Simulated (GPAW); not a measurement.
# BeS: plasmons and their dispersion

What would EELS show for BeS at finite q? The cell comes from an older database entry, whose edges can differ from later determinations, mostly by under a per cent.

Main program and level: GPAW 26.7.0; DFT, LDA, plane-wave PAW (GPAW data sets), scalar-relativistic, RPA, finite momentum transfer.

The database entry behind the starting cell differs from later determinations by our own check (0.1 to 0.3 % short, probably kX units), so it need not match the best structure at ambient conditions.

### 1. Starting point

It takes space group F-43m (No. 216, cubic). The conventional cell has a = 4.850 Å, b = 4.850 Å, c = 4.850 Å, α = 90.00°, β = 90.00°, γ = 90.00°. S has 4 Be at 2.10 Å nearest. Be has 4 S at 2.10 Å nearest. Farther neighbours and most contacts between anions are not listed.

### 2. Ground state

The self-consistent density comes first; it also tells whether there is a gap, which decides the occupations and the need for a Drude term.

This step: DFT, LDA, plane-wave PAW (GPAW data sets), scalar-relativistic, ground state (GPAW 26.7.0).

Input file gs.py:

```python
from ase import Atoms
from ase.dft.bandgap import bandgap
from gpaw import GPAW, PW, FermiDirac

atoms = Atoms(['S', 'Be'],
              cell=[[0.000000000000, 2.425000000000, 2.425000000000],
                    [2.425000000000, 0.000000000000, 2.425000000000],
                    [2.425000000000, 2.425000000000, 0.000000000000]],
              scaled_positions=[[0.750000000000, 0.750000000000, 0.750000000000],
                                [0.000000000000, 0.000000000000, 0.000000000000]],
              pbc=[True, True, True])
atoms.calc = GPAW(mode=PW(400), xc='LDA', kpts={'size': (8, 8, 8), 'gamma': True},
                  occupations=FermiDirac(0.05), maxiter=150, txt='gs.txt')
print('energy (eV)', atoms.get_potential_energy())
print('Fermi level (eV)', atoms.calc.get_fermi_level())
print('valence electrons', atoms.calc.get_number_of_electrons())
print('gap (eV)', bandgap(atoms.calc, output=None)[0])
print('direct gap (eV)', bandgap(atoms.calc, direct=True, output=None)[0])
atoms.calc.write('gs.gpw')
```

Run with:

```bash
$ OMP_NUM_THREADS=1 python gs.py
```

Numbers of over 12 decimals in the logs are rounded to 6 here.

Log:

```text
__  _  _
 | _ |_)|_||  |
 |__||  | ||/\| - 26.7.0

Versions:
  Python: 3.12.14
  ASE:    3.29.0
  Numpy:  2.5.5
  Scipy:  1.18.1
  Libxc:  7.0.0

Input parameters:
  mode=PW(ecut=400.0),
  kpts=MonkhorstPack(size=(8, 8, 8), gamma=True),
  maxiter=150,
  occupations=Occupations(name='fermi-dirac', width=0.05, fixmagmom=False),
  xc=XC(name='LDA')

Diagonalizing LCAO Hamiltonian
Converting LCAO to pw mode

[...]
|          6 |        10.023 |     0.000 |
|          7 |        10.164 |     0.000 |

Gap: 2.898 eV
Transition (v -> c):
  (s=0, k=0, n=3, [0.00, 0.00, 0.00]) -> (s=0, k=24, n=4, [0.50, 0.50, 0.00])
Direct/indirect transitions are different
Direct gap: 5.508 eV
Transition at: (s=0, k=0, n=3, [0.00, 0.00, 0.00])

--- standard output ---
energy (eV) -11.092422
Fermi level (eV) 6.336315
valence electrons 8.0
gap (eV) 2.898080
direct gap (eV) 5.508472
[key lines of the parts left out:]
Converged in 8 steps
Free energy:     -11.092422
dipole moment: (-1.668570, -1.668570, -1.668570)  # |e|*Ang
```

It took 3 s on 1 thread of Arm Neoverse V1, shared host; peak memory 0.12 GiB.

This step gave:

| Property | Result |
| --- | --- |
| energy | -11.09 eV |
| Fermi energy | 6.336 eV |
| gap on the k-mesh | 2.898 eV |
| direct gap on the mesh | 5.508 eV |
| electrons | 8 |

There is a gap, 2.90 eV on this mesh (points off the mesh can give less).

### 3. Bands for the response

The response needs many more empty bands than the density does.

This step: DFT, LDA, plane-wave PAW (GPAW data sets), scalar-relativistic, bands at fixed density (GPAW 26.7.0).

Input file nscf.py:

```python
from ase.dft.bandgap import bandgap
from gpaw import GPAW, FermiDirac

calc = GPAW('gs.gpw').fixed_density(kpts={'size': (14, 14, 14), 'gamma': True}, nbands=27, convergence={'bands': 21},
                                    occupations=FermiDirac(0.001), txt='nscf.txt')
print('gap (eV)', bandgap(calc, output=None)[0])
print('direct gap (eV)', bandgap(calc, direct=True, output=None)[0])
print('top band over the Fermi level (eV)', min(calc.get_eigenvalues(kpt=k)[20] for k in range(len(calc.get_ibz_k_points()))) - calc.get_fermi_level())
calc.write('full.gpw', mode='all')
```

Run with:

```bash
$ OMP_NUM_THREADS=1 python nscf.py
```

Log:

```text
Diagonalizing LCAO Hamiltonian
Converting LCAO to pw mode
convergence criteria:
- Maximum integral of absolute [eigenst]ate change: 4e-08 eV^2 / valence electron
maximum number of iterations: 150

SCF iterations
|iter     |      energy | eigst |  dens |
|iter:   1||             | +3.16 |       |
|iter:   2||             | +1.46 |       |
|iter:   3||             | -0.83 |       |
|iter:   4||             | -2.45 |       |
|iter:   5||             | -4.25 |       |
|iter:   6||             | -5.72 |       |
|iter:   7||             | -7.16 |       |
|iter:   8||             | -8.01c|       |
SCF steps: 8
  __  _  _
 | _ |_)|_||  |
 |__||  | ||/\| - 26.7.0

Versions:
  Python: 3.12.14
  ASE:    3.29.0
  Numpy:  2.5.5
  Scipy:  1.18.1
  Libxc:  7.0.0

Input parameters:
  mode=PW(ecut=400.0),
  convergence={'bands': 21},
  gpts=array([16, 16, 16]),
  kpts=MonkhorstPack(size=(14, 14, 14), gamma=True),
  maxiter=150,
  nbands=27,
  occupations=Occupations(name='fermi-dirac', width=0.001, fixmagmom=False),
  parallel={},
  xc=XC(name='LDA')

--- standard output ---
gap (eV) 2.898080
direct gap (eV) 5.491570
top band over the Fermi level (eV) 27.283283
```

The job ended after 19 s (1 thread; peak memory 0.16 GiB).

Read-outs, printed or worked out from the files:

```
direct gap on the mesh : 5.492 eV
```

### 4. Loss at finite momentum

At finite momentum transfer the loss function −Im 1/ε shows plasmons and single-particle transitions.

This step: DFT, LDA, plane-wave PAW (GPAW data sets), scalar-relativistic, RPA, finite momentum transfer (GPAW 26.7.0).

Input file eels.py:

```python
import numpy as np
from gpaw.response.df import DielectricFunction

df = DielectricFunction('full.gpw', frequencies={'type': 'nonlinear', 'domega0': 0.03, 'omega2': 8},
                        ecut=50,
                        eta=0.1,
                        nbands=21,
                        txt='df.txt')
for i, q_c in enumerate([[0.0000000000, 0.0000000000, 0.0714285714], [0.0000000000, 0.0000000000, 0.2142857143], [0.0000000000, 0.0000000000, 0.3571428571], [0.0000000000, 0.0000000000, 0.5000000000]]):
    df.get_eels_spectrum(xc='RPA', q_c=np.array(q_c), filename=f'eels_{i}.csv')
```

Run with:

```bash
$ OMP_NUM_THREADS=1 python eels.py
```

Log:

```text
Using integrator: PointIntegrator
NonLinearFrequencyDescriptor(from 0.000 to 49.084 eV, 463 points)
Nonperiodic BCs:  [False False False]
Using integrator: PointIntegrator
NonLinearFrequencyDescriptor(from 0.000 to 49.084 eV, 463 points)
Nonperiodic BCs:  [False False False]

Calculating chi0 body with:
    Ground state adapter containing:
    Number of spins: 1
    Number of kpoints: 2744
    Number of irreducible kpoints: 104
    Number of completely occupied states: 4
    Number of partially occupied states: 4

    Linear response parametrization:
    q_c: [0.0, 0.0, 0.0714285714]
    Number of frequency points: 463
    Planewave cutoff: 50.0
    Number of bands: 21
    Number of planewaves: 18
    Broadening (eta): 0.1

Integrating chi0 body.

Symmetries of q_c:
    Direct symmetries (Uq -> q): 6
    Indirect symmetries (TUq -> q): 0
In total 6 allowed symmetries.

560 groups of equivalent kpoints. 79.591837% reduction.

Integral kind: spectral function
```

Elapsed: 17 s, on 1 thread; peak memory 0.18 GiB.

Read-outs, printed or worked out from the files:

* centre of weight of the strongest loss peak in the window: 21.47 eV

The loss function −Im 1/ε(q,E) has structure finer than the step of the table below, so its rows give means over 2 eV, whole bins alone (the curve runs from 0 to 27.1 eV). Peaks (eV: height): q = 0.16 Å⁻¹ 19.2: 2.21, 22.2: 3.11; q = 0.48 Å⁻¹ 22.4: 3.03; q = 0.80 Å⁻¹ 23.0: 2.57; q = 1.12 Å⁻¹ 23.0: 1.92.

The momentum lies along (0.58, 0.58, -0.58); shown as far as the bands summed reach, 27 eV. The loss function −Im 1/ε(q,E) by energy loss; means over each step:

```csv
energy loss (eV),q = 0.16 Å⁻¹,q = 0.48 Å⁻¹,q = 0.80 Å⁻¹,q = 1.12 Å⁻¹
2,0.00117,0.00103,8.4e-4,6.7e-4
4,0.00304,0.00364,0.00342,0.00253
6,0.0316,0.0252,0.0171,0.0120
8,0.102,0.0740,0.0515,0.0423
10,0.195,0.171,0.125,0.119
12,0.360,0.319,0.255,0.195
14,0.541,0.498,0.425,0.343
16,0.937,0.844,0.672,0.435
18,1.65,1.24,0.811,0.478
20,2.11,1.80,1.28,0.921
22,2.73,2.70,2.23,1.57
24,1.70,1.82,1.95,1.60
26,0.803,1.01,1.28,1.30
```

### 5. Outcome

- centre of weight of the strongest loss peak in the window (loss at finite momentum, q = 0.16 per Å): 21.5 eV

**Reading.** At q = 0.16 Å⁻¹ the loss function has distinct maxima near 19.2 eV, 20.6 eV and 22.1 eV. Loss at finite momentum: the centre of weight of the main loss peak, taken over the points above half height, moves from 21.5 eV at q = 0.16 Å⁻¹ to 22.8 eV at 0.80 Å⁻¹. Heights and fine structure depend on the k-mesh and the broadening typed. The window ends at 27 eV, and stronger loss can lie above it. Excitons are missing, and the LDA gap sets the onset of loss too low as a rule.

[Machine, clock and banner lines and Python warnings are left out of the logs.]

[Logs are printed without paths, hosts, clocks, repeated set-up lines and the standing remarks that a program may print on its own settings, such as how far it seeks lower states.]

[Hosts, paths, dates, database ids (printed as entryN), source tags and the programs' standing remarks are cut or masked in the printed files.]
